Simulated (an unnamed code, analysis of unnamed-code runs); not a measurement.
# LaScO3 (Pnma), nudged elastic band: V_O hop (3.0 Å) (q = 0)

Wanted: path and barrier of a jump of O in LaScO3 (Pnma) at charge 0. The case: V_O hop (3.0 Å), in a cell of 40 host atoms with 1 O taken out.

Main program and level: unnamed code; plane-wave PAW DFT, PBE; nudged elastic band between two relaxed defect structures.

## 1. The starting structure

The cell holds 39 atoms: 8 La, 8 Sc and 23 O. Its edges and angles: a = 9.939 Å, b = 8.156 Å, c = 10.018 Å, α = 65.4°, β = 48.2°, γ = 66.4°. It derives from LaScO3 (space group Pnma). Nearest the centre at fractional (0.648, 0.398, 0.352): Sc10 at 1.48 Å, O34 at 1.51 Å, La2 at 2.37 Å, O18 at 2.53 Å, O24 at 2.65 Å, La7 at 2.69 Å, O28 at 2.83 Å, Sc12 at 2.97 Å.

The cell's shortest repeat is 8.2 Å.

## 2. Relaxation of the start point, charge 0

A barrier is counted from a minimum, so both ends are relaxed first. Small random displacements break the symmetry of the ideal sites, so that the defect can distort if it gains by it.

The input, q0.start/input.yaml:

```yaml
crystal:
  lattice:
    - [0.0, 8.14383348, 5.69789441]
    - [5.83496955, 0.0, 5.69789441]
    - [5.83496955, 8.14383348, 0.0]
  atoms:
    - { symbol: La, position: [0.15377151, 0.85806603, 0.09622849] }
    - { symbol: La, position: [0.65377151, 0.35806603, 0.59622849] }
    - { symbol: La, position: [0.35806603, 0.15377151, 0.39193397] }
    - { symbol: La, position: [0.85806603, 0.65377151, 0.89193397] }
    - { symbol: La, position: [0.14193397, 0.34622849, 0.10806603] }
    - { symbol: La, position: [0.64193397, 0.84622849, 0.60806603] }
    - { symbol: La, position: [0.34622849, 0.64193397, 0.40377151] }
    - { symbol: La, position: [0.84622849, 0.14193397, 0.90377151] }
    - { symbol: Sc, position: [0.25, 0.75, 0.75] }
    - { symbol: Sc, position: [0.75, 0.25, 0.25] }
    - { symbol: Sc, position: [0.25, 0.25, 0.75] }
    - { symbol: Sc, position: [0.75, 0.75, 0.25] }
    - { symbol: Sc, position: [0.0, 0.5, 0.5] }
    - { symbol: Sc, position: [0.5, 0.0, 0.0] }
    - { symbol: Sc, position: [0.0, 0.0, 0.5] }
    - { symbol: Sc, position: [0.5, 0.5, 0.0] }
    - { symbol: O, position: [0.30693376, 0.59194801, 0.94306624] }
    - { symbol: O, position: [0.80693376, 0.09194801, 0.44306624] }
    - { symbol: O, position: [0.09194801, 0.30693376, 0.65805199] }
    - { symbol: O, position: [0.59194801, 0.80693376, 0.15805199] }
    - { symbol: O, position: [0.40805199, 0.19306624, 0.84194801] }
    - { symbol: O, position: [0.90805199, 0.69306624, 0.34194801] }
    - { symbol: O, position: [0.19306624, 0.90805199, 0.55693376] }
    - { symbol: O, position: [0.69306624, 0.40805199, 0.05693376] }
    - { symbol: O, position: [0.17650896, 0.52702004, 0.76964742] }
    - { symbol: O, position: [0.67650896, 0.02702004, 0.26964742] }
    - { symbol: O, position: [0.02702004, 0.17650896, 0.02682359] }
    - { symbol: O, position: [0.52702004, 0.67650896, 0.52682359] }
    - { symbol: O, position: [0.27682359, 0.51964742, 0.27702004] }
    - { symbol: O, position: [0.77682359, 0.01964742, 0.77702004] }
    - { symbol: O, position: [0.01964742, 0.27682359, 0.42650896] }
    - { symbol: O, position: [0.51964742, 0.77682359, 0.92650896] }
    - { symbol: O, position: [0.32349104, 0.97297996, 0.73035258] }
    - { symbol: O, position: [0.82349104, 0.47297996, 0.23035258] }
    - { symbol: O, position: [0.97297996, 0.82349104, 0.97317641] }
    - { symbol: O, position: [0.22317641, 0.98035258, 0.22297996] }
    - { symbol: O, position: [0.72317641, 0.48035258, 0.72297996] }
    - { symbol: O, position: [0.48035258, 0.22317641, 0.07349104] }
    - { symbol: O, position: [0.98035258, 0.72317641, 0.57349104] }
basis:
  ecutwfc: 420
  xc_grid: 2
hamiltonian:
  xc: pbe
kpoints:
  mp_grid: { grid: [1, 1, 1] }
scf:
  occupations: { method: fixed }
  max_iter: 80
output:
  forces: true
relax:
  f_tol: 0.02
  max_steps: 70
  random_displacement: { amplitude: 0.03, seed: 8801 }
```

Launch:

```
$ dft run input.yaml --threads 4 --pin off --max-ram 7536MiB --backend cpu --events-out ev --progress --plain --runs-dir out
```

Numbers of over 12 decimals in the logs are rounded to 6 here.

The program printed:

```text
[... repeated set-up lines and file paths are left out, and long positions are rounded to six places ...]
The last accepted step is kept in <dir> (removed where the run ends without a failure and the disk answers)
Engine: dft, aarch64-unknown-linux-gnu
Pseudopotentials: kind: paw
Pseudopotential: La, paw, valence charge 11, recommended cutoff 420 eV (normal), La.paw
Pseudopotential: Sc, paw, valence charge 11, recommended cutoff 420 eV (normal), Sc.paw
Pseudopotential: O, paw, valence charge 6, recommended cutoff 420 eV (normal), O.paw
Functional definition: PBE
  parameter kappa = 0.804
  parameter beta = 0.066725
  exchange = pbe_x(kappa = kappa, mu = beta*pi^2/3)
  correlation = pbe_c(beta = beta)
Crystal: 39 atoms, lattice volume = 541.517 Å³
Basis set: ecut = 420 eV, 10651 PW (Γ), exchange–correlation on 144×120×144 points (8 copies of the dense FFT grid, shifted against one another)
Bands: 196, of which v1, the nominal top of the filled ones, is band 157 counted from 1 (156 counted from 0)
Symmetry: 1 space group operations
k-points: 1
Non-local potential: La, projectors of the file, l = 0: 3, l = 1: 2, l = 2: 2, l = 3: 3
Non-local potential: Sc, projectors of the file, l = 0: 3, l = 1: 2, l = 2: 3, l = 3: 1
Non-local potential: O, projectors of the file, l = 0: 2, l = 1: 2, l = 2: 1
PAW form: soft (Blöchl's): semilocal exchange-correlation on the pseudo side does not see the compensation charge
PAW one-centre angular grid: La, 590 points (default); XC on 64 Gauss nodes
PAW one-centre angular grid: Sc, 590 points (default); XC on 64 Gauss nodes
PAW one-centre angular grid: O, 110 points (default); XC on 64 Gauss nodes
Initial density: superposition of atomic densities (neutral atoms: chi_scale 0, normalization atom), corrected by the library's trained network
Initial wavefunctions: pseudopotential atomic-orbital guess
Functional: x = pbe(κ = 0.804, μ = 0.219515), c = pbe(β = 0.066725)
SCF iter   1: F=—  HF=-80214.705455 eV  |F-HF|=—  |Δ(HF+E_count)|=         —  Δρ=4.87e-3  dr2=2.08e-1  ethr=1.77e-3  ⟨swp⟩=4.0  Hψ=683  notcnv=0  defer=36
preconditioner: auto → Resta (q_TF=auto, 2.491 Å⁻¹)  ε∞=5.5  [insulator: Δε(μ)=1.362 eV  Ē_g=11.534 eV  n_scr=130 (ndim 8)  ℏωp=24.4 eV  f_vac=0.000  ε∞_Penn≈5.5]
SCF iter   2: F=—  HF=-80214.669975 eV  |F-HF|=—  |Δ(HF+E_count)|=   3.55e-2  Δρ=2.50e-3  dr2=5.23e-2  ethr=6.62e-5  ⟨swp⟩=4.0  Hψ=289  notcnv=0  defer=37
SCF iter   3: F=—  HF=-80214.662427 eV  |F-HF|=—  |Δ(HF+E_count)|=   7.55e-3  Δρ=1.49e-3  dr2=1.41e-2  ethr=1.67e-5  ⟨swp⟩=4.0  Hψ=242  notcnv=0  defer=37
SCF iter   4: F=—  HF=-80214.659448 eV  |F-HF|=—  |Δ(HF+E_count)|=   2.98e-3  Δρ=3.89e-4  dr2=1.24e-3  ethr=4.50e-6  ⟨swp⟩=3.0  Hψ=311  notcnv=0  defer=37
SCF iter   5: F=—  HF=-80214.658529 eV  |F-HF|=—  |Δ(HF+E_count)|=   9.19e-4  Δρ=1.15e-4  dr2=7.85e-5  ethr=3.95e-7  ⟨swp⟩=3.0  Hψ=291  notcnv=0  defer=37
SCF iter   6: F=—  HF=-80214.658538 eV  |F-HF|=—  |Δ(HF+E_count)|=   8.82e-6  Δρ=7.68e-5  dr2=2.75e-5  ethr=2.50e-8  ⟨swp⟩=3.0  Hψ=323  notcnv=0  defer=37
SCF iter   7: F=-80214.658534 eV  HF=-80214.658535 eV  |F-HF|=9.78e-7  |Δ(HF+E_count)|=   3.46e-6  Δρ=2.42e-5  dr2=2.84e-6  ethr=3.18e-9  ⟨swp⟩=5.0  Hψ=585  notcnv=0
SCF 1 converged in 7 iterations: F = -80214.658534 eV  dr2 = 2.84e-6
  greatest PAW one-centre occupation: 0.998 electrons in one spin orbital (limit 2), on the Sc atom at site 14 (counted from 0), in its partial waves of l = 0
relax step   1: F+E_penalty+E_count = -80214.65853374 eV  Δ(F+E_penalty+E_count) = +0.000e0 eV  max|allowed force component| = 6.958e-1 eV/Å  Δτ_max = 0.0000 Å  (7 SCF iters, dr2 threshold 1.00e-5 eV, accepted)
[... the SCF cycles and remarks between the steps are left out from here to the last step ...]
relax step   2: F+E_penalty+E_count = -80214.46324858 eV  Δ(F+E_penalty+E_count) = +1.953e-1 eV  max|allowed force component| = 1.252e0 eV/Å  Δτ_max = 0.1949 Å  (7 SCF iters, dr2 threshold 3.03e-5 eV, rejected (line search))
relax step   3: F+E_penalty+E_count = -80214.87118165 eV  Δ(F+E_penalty+E_count) = -2.126e-1 eV  max|allowed force component| = 4.498e-1 eV/Å  Δτ_max = 0.0975 Å  (9 SCF iters, accepted)
relax step   4: F+E_penalty+E_count = -80214.89962615 eV  Δ(F+E_penalty+E_count) = -2.844e-2 eV  max|allowed force component| = 5.570e-2 eV/Å  Δτ_max = 0.0416 Å  (5 SCF iters, dr2 threshold 1.26e-5 eV, accepted)
relax step   5: F+E_penalty+E_count = -80214.90153534 eV  Δ(F+E_penalty+E_count) = -1.909e-3 eV  max|allowed force component| = 3.995e-2 eV/Å  Δτ_max = 0.0152 Å  (7 SCF iters, accepted)
SCF iter   1: F=—  HF=-80214.903141 eV  |F-HF|=—  |Δ(HF+E_count)|=         —  Δρ=5.47e-4  dr2=9.96e-4  ethr=4.51e-6  ⟨swp⟩=4.0  Hψ=340  notcnv=0  defer=37
SCF iter   2: F=—  HF=-80214.903069 eV  |F-HF|=—  |Δ(HF+E_count)|=   7.21e-5  Δρ=3.01e-4  dr2=3.45e-4  ethr=3.17e-7  ⟨swp⟩=2.0  Hψ=227  notcnv=0  defer=37
SCF iter   3: F=—  HF=-80214.903077 eV  |F-HF|=—  |Δ(HF+E_count)|=   8.55e-6  Δρ=1.12e-4  dr2=5.95e-5  ethr=1.10e-7  ⟨swp⟩=2.0  Hψ=247  notcnv=0  defer=31
SCF iter   4: F=—  HF=-80214.902360 eV  |F-HF|=—  |Δ(HF+E_count)|=   7.17e-4  Δρ=3.25e-5  dr2=4.81e-6  ethr=1.89e-8  ⟨swp⟩=2.0  Hψ=281  notcnv=0  defer=31
SCF iter   5: F=—  HF=-80214.902361 eV  |F-HF|=—  |Δ(HF+E_count)|=   3.26e-7  Δρ=8.18e-6  dr2=3.13e-7  ethr=1.53e-9  ⟨swp⟩=2.0  Hψ=235  notcnv=0  defer=31
SCF iter   6: F=-80214.902361 eV  HF=-80214.902361 eV  |F-HF|=1.13e-8  |Δ(HF+E_count)|=   1.87e-7  Δρ=2.99e-6  dr2=4.46e-8  ethr=3.18e-11  ⟨swp⟩=5.0  Hψ=664  notcnv=0
SCF 6 converged in 6 iterations: F = -80214.902361 eV  dr2 = 4.46e-8
relax step   6: F+E_penalty+E_count = -80214.90236082 eV  Δ(F+E_penalty+E_count) = -8.255e-4 eV  max|allowed force component| = 8.186e-3 eV/Å  Δτ_max = 0.0101 Å  (6 SCF iters, accepted)
SCF converged after 6 iterations
Free energy (F): -80214.902361 eV
Harris-Foulkes:  -80214.902361 eV  (|F-HF|=1.13e-8)
Internal energy: -80214.902361 eV  (E = F + TS)
E sigma→0 (E₀):  -80214.902361 eV
Fermi energy:    12.435016 eV
--- Per-component energies (eV) ---
  E_band       = -1035.097649
  E_kinetic    = 7686.933456
  E_local      = -15809.022125  (includes V_loc(G=0)·N_el)
  E_nonlocal   = 2499.377809
  E_hartree    = 5626.811465
  E_xc         = -3678.786405
  E_vxc        = -4421.821684  (∫ρ·V_xc dr)
  E_paw        = -54602.809319  (= ΣΔE_a)
  E_vpaw       = -2244.244702  (= ΣTr[D̂ρ^β])
  E_aug_tail   = 0.056256  (compensation charges beyond the density's cutoff)
  E_ewald      = -21937.463498
  E_smearing   = -0.000000  (= −TS)
  E_closure    = -0.000000  (closes the sum)
  Σ components = -80214.902361   (vs F -80214.902361, Δ=0.00e0)
--- Forces (eV/Å), atoms counted from 1 ---
  atom   1  La    -0.00062160     0.00102357    -0.00066072
  atom   2  La     0.00100863    -0.00253872    -0.00274305
  atom   3  La     0.00041018     0.00124512     0.00177181
  atom   4  La     0.00125975     0.00026392     0.00002972
  atom   5  La    -0.00201112    -0.00287181     0.00279171
  atom   6  La    -0.00412426     0.00541678     0.00322185
  atom   7  La     0.00470027    -0.00426408    -0.00050633
  atom   8  La     0.00117977     0.00070067    -0.00062003
  atom   9  Sc     0.00818501     0.00061768     0.00238847
  atom  10  Sc     0.00626877    -0.00083669    -0.00452492
  atom  11  Sc    -0.00303576    -0.00099621     0.00217213
  atom  12  Sc    -0.00386685    -0.00087963     0.00197959
  atom  13  Sc     0.00129801    -0.00142647     0.00093590
  atom  14  Sc     0.00246398     0.00183161     0.00116284
  atom  15  Sc     0.00017197     0.00359506     0.00235518
  atom  16  Sc    -0.00317105     0.00323117    -0.00191829
  atom  17  O      0.00032338    -0.00167593    -0.00273042
  atom  18  O     -0.00100430     0.00137370    -0.00119427
  atom  19  O     -0.00350860    -0.00055292    -0.00106416
  atom  20  O     -0.00197402    -0.00108247    -0.00169044
  atom  21  O     -0.00036295     0.00095731     0.00137689
  atom  22  O     -0.00008842    -0.00023628    -0.00206899
  atom  23  O     -0.00070224    -0.00172495    -0.00456750
  atom  24  O     -0.00115416    -0.00013922     0.00050257
  atom  25  O      0.00202523    -0.00197781     0.00677531
  atom  26  O      0.00157058     0.00206832     0.00052543
  atom  27  O     -0.00221558    -0.00208478     0.00169452
  atom  28  O      0.00247849     0.00270443    -0.00249236
  atom  29  O      0.00225217     0.00045837     0.00131216
  atom  30  O      0.00203144    -0.00046696    -0.00151438
  atom  31  O     -0.00014275     0.00199954    -0.00169019
  atom  32  O     -0.00114705     0.00199260     0.00039173
  atom  33  O      0.00007435    -0.00609971    -0.00358599
  atom  34  O     -0.00199432    -0.00016690     0.00349748
  atom  35  O     -0.00298337    -0.00034692    -0.00212184
  atom  36  O      0.00045679     0.00224792    -0.00126625
  atom  37  O      0.00098338     0.00129228     0.00094937
  atom  38  O     -0.00261756    -0.00309829     0.00071121
  atom  39  O     -0.00243636     0.00042850     0.00041769
  max |Σ_I F_I| component: 2.02e-5 eV/Å
--- Relaxed structure (6 steps of the walk, 5 accepted, 0 SCFs on fresh bases) ---
  F+E_penalty+E_count = -80214.90236082 eV   max|allowed force component| = 8.186e-3 eV/Å
  atoms:
    - { symbol: La, position: [0.155379, 0.855073, 0.096257] }
    - { symbol: La, position: [0.652965, 0.360029, 0.596048] }
    - { symbol: La, position: [0.356912, 0.152363, 0.389444] }
    - { symbol: La, position: [0.859006, 0.653420, 0.891364] }
    - { symbol: La, position: [0.142592, 0.344706, 0.109719] }
    - { symbol: La, position: [0.638760, 0.851220, 0.605995] }
    - { symbol: La, position: [0.341332, 0.644741, 0.405901] }
    - { symbol: La, position: [0.844578, 0.142373, 0.904102] }
    - { symbol: Sc, position: [0.248448, 0.748649, 0.750990] }
    - { symbol: Sc, position: [0.754937, 0.246476, 0.248544] }
    - { symbol: Sc, position: [0.247505, 0.244023, 0.754067] }
    - { symbol: Sc, position: [0.749493, 0.749190, 0.250459] }
    - { symbol: Sc, position: [-0.000913, 0.500207, 0.501422] }
    - { symbol: Sc, position: [0.499688, -0.000707, -0.000430] }
    - { symbol: Sc, position: [-0.001769, 6.657786226155129e-5, 0.501575] }
    - { symbol: Sc, position: [0.501378, 0.500618, -0.000163] }
    - { symbol: O, position: [0.304805, 0.591429, 0.945338] }
    - { symbol: O, position: [0.809626, 0.093105, 0.439963] }
    - { symbol: O, position: [0.094750, 0.306687, 0.656097] }
    - { symbol: O, position: [0.591264, 0.806071, 0.158651] }
    - { symbol: O, position: [0.406523, 0.191798, 0.842783] }
    - { symbol: O, position: [0.909084, 0.693485, 0.341591] }
    - { symbol: O, position: [0.187974, 0.908106, 0.561752] }
    - { symbol: O, position: [0.690390, 0.409725, 0.059154] }
    - { symbol: O, position: [0.181988, 0.529703, 0.758572] }
    - { symbol: O, position: [0.673436, 0.028632, 0.270967] }
    - { symbol: O, position: [0.025652, 0.180388, 0.024394] }
    - { symbol: O, position: [0.528946, 0.677321, 0.529015] }
    - { symbol: O, position: [0.278819, 0.520153, 0.278443] }
    - { symbol: O, position: [0.777397, 0.018873, 0.778378] }
    - { symbol: O, position: [0.025379, 0.275953, 0.422043] }
    - { symbol: O, position: [0.518813, 0.778625, 0.922858] }
    - { symbol: O, position: [0.324153, 0.972766, 0.729434] }
    - { symbol: O, position: [0.823577, 0.471639, 0.232917] }
    - { symbol: O, position: [0.971907, 0.824757, 0.973719] }
    - { symbol: O, position: [0.222214, 0.977182, 0.223119] }
    - { symbol: O, position: [0.724963, 0.475679, 0.723717] }
    - { symbol: O, position: [0.480324, 0.223014, 0.072551] }
    - { symbol: O, position: [0.981058, 0.721692, 0.575694] }
```

Wall time 15 s (4 threads of Arm Neoverse V1, shared host); peak memory 0.75 GiB; 57 s of CPU time.

Step by step:

```csv
step,energy less that of the first step (eV),largest force component (eV/Å)
1,0.0000,0.6958
2,0.1953,1.2524
3,-0.2126,0.4498
4,-0.2411,0.0557
5,-0.2430,0.0399
6,-0.2438,0.0082
```

Relaxation step 2 was tried and not accepted.

The atoms that moved most (Å, from the sites as typed, ahead of the random displacement, the mean shift of all atoms taken out):

```csv
atom,dx,dy,dz,length
O25,-0.048,-0.045,0.048,0.081
Sc11,-0.010,0.014,-0.047,0.050
La6,0.018,-0.042,0.012,0.047
O31,-0.030,0.011,0.029,0.043
O28,0.019,0.034,0.017,0.043
Sc10,-0.028,0.029,0.010,0.042
O23,0.030,-0.001,-0.027,0.040
La7,0.030,-0.022,-0.010,0.038
```

The relaxed structure:

```xyz
39
Lattice="0.0000 8.1438 5.6979 5.8350 0.0000 5.6979 5.8350 8.1438 0.0000" Properties=species:S:1:pos:R:3 pbc="T T T"
La    5.5510    2.0493    5.7574
La    5.5787   10.1718    5.7719
La    3.1614    6.0782    2.9018
La    9.0138   14.2547    8.6176
La    2.6516    2.0548    2.7766
La    8.5028   10.1371    8.4897
La    6.1305    6.0853    5.6185
La    6.1061   14.2410    5.6235
Sc    8.7504    8.1393    5.6814
Sc    2.8884    8.1722    5.7059
Sc    5.8238    8.1566    2.8007
Sc    5.8329    8.1434    8.5393
Sc    5.8445    4.0761    2.8449
Sc   -0.0066    4.0659    2.8431
Sc    2.9271    4.0703   -0.0097
Sc    2.9201    4.0818    5.7093
O     8.9670   10.1810    5.1066
O     3.1104   10.1764    5.1437
O     5.6178    6.1148    2.2873
O     5.6291    6.1072    7.9619
O     6.0367   10.1741    3.4092
O     6.0396   10.1853    9.1313
O     8.5766    6.1056    6.2453
O     2.7359    6.1042    6.2683
O     7.5170    7.6598    4.0551
O     1.7482    7.6911    4.0003
O     1.1949    0.4076    1.1740
O     7.0389    8.6159    6.8732
O     4.6598    4.5382    4.5525
O     4.6519   12.6700    4.5371
O     4.0728    3.6437    1.7170
O     9.9281   11.7407    7.3927
O     9.9323    8.5802    7.3897
O     4.1111    8.6039    7.3800
O    10.4941   15.8449   10.2372
O     7.0037    3.6267    6.8340
O     6.9984   11.7978    6.8411
O     1.7246    4.5025    4.0075
O     7.5702   12.6779    9.7021
```

Neighbours of O34 at the end:

```csv
atom,distance (Å)
Sc10,2.117
Sc12,2.126
La5,2.423
La2,2.683
O18,2.911
La4,2.935
O27,2.961
O28,2.971
O20,2.979
```

Read from the output:

```
free energy                                                                                       : -80214.9024 eV
largest move from the ideal geometry of this structure, a common shift of the far atoms taken out : 0.08298 Å
```

The relaxation gained 0.244 eV and ended with a largest force component of 0.0082 eV/Å.

(Continued in part 2 of 3.)

[Logs are printed without paths, hosts, clocks, repeated set-up lines and the standing remarks that a program may print on its own settings, such as how far it seeks lower states.]

[Hosts, paths, dates, database ids (printed as entryN), source tags and the programs' standing remarks are cut or masked in the printed files.]
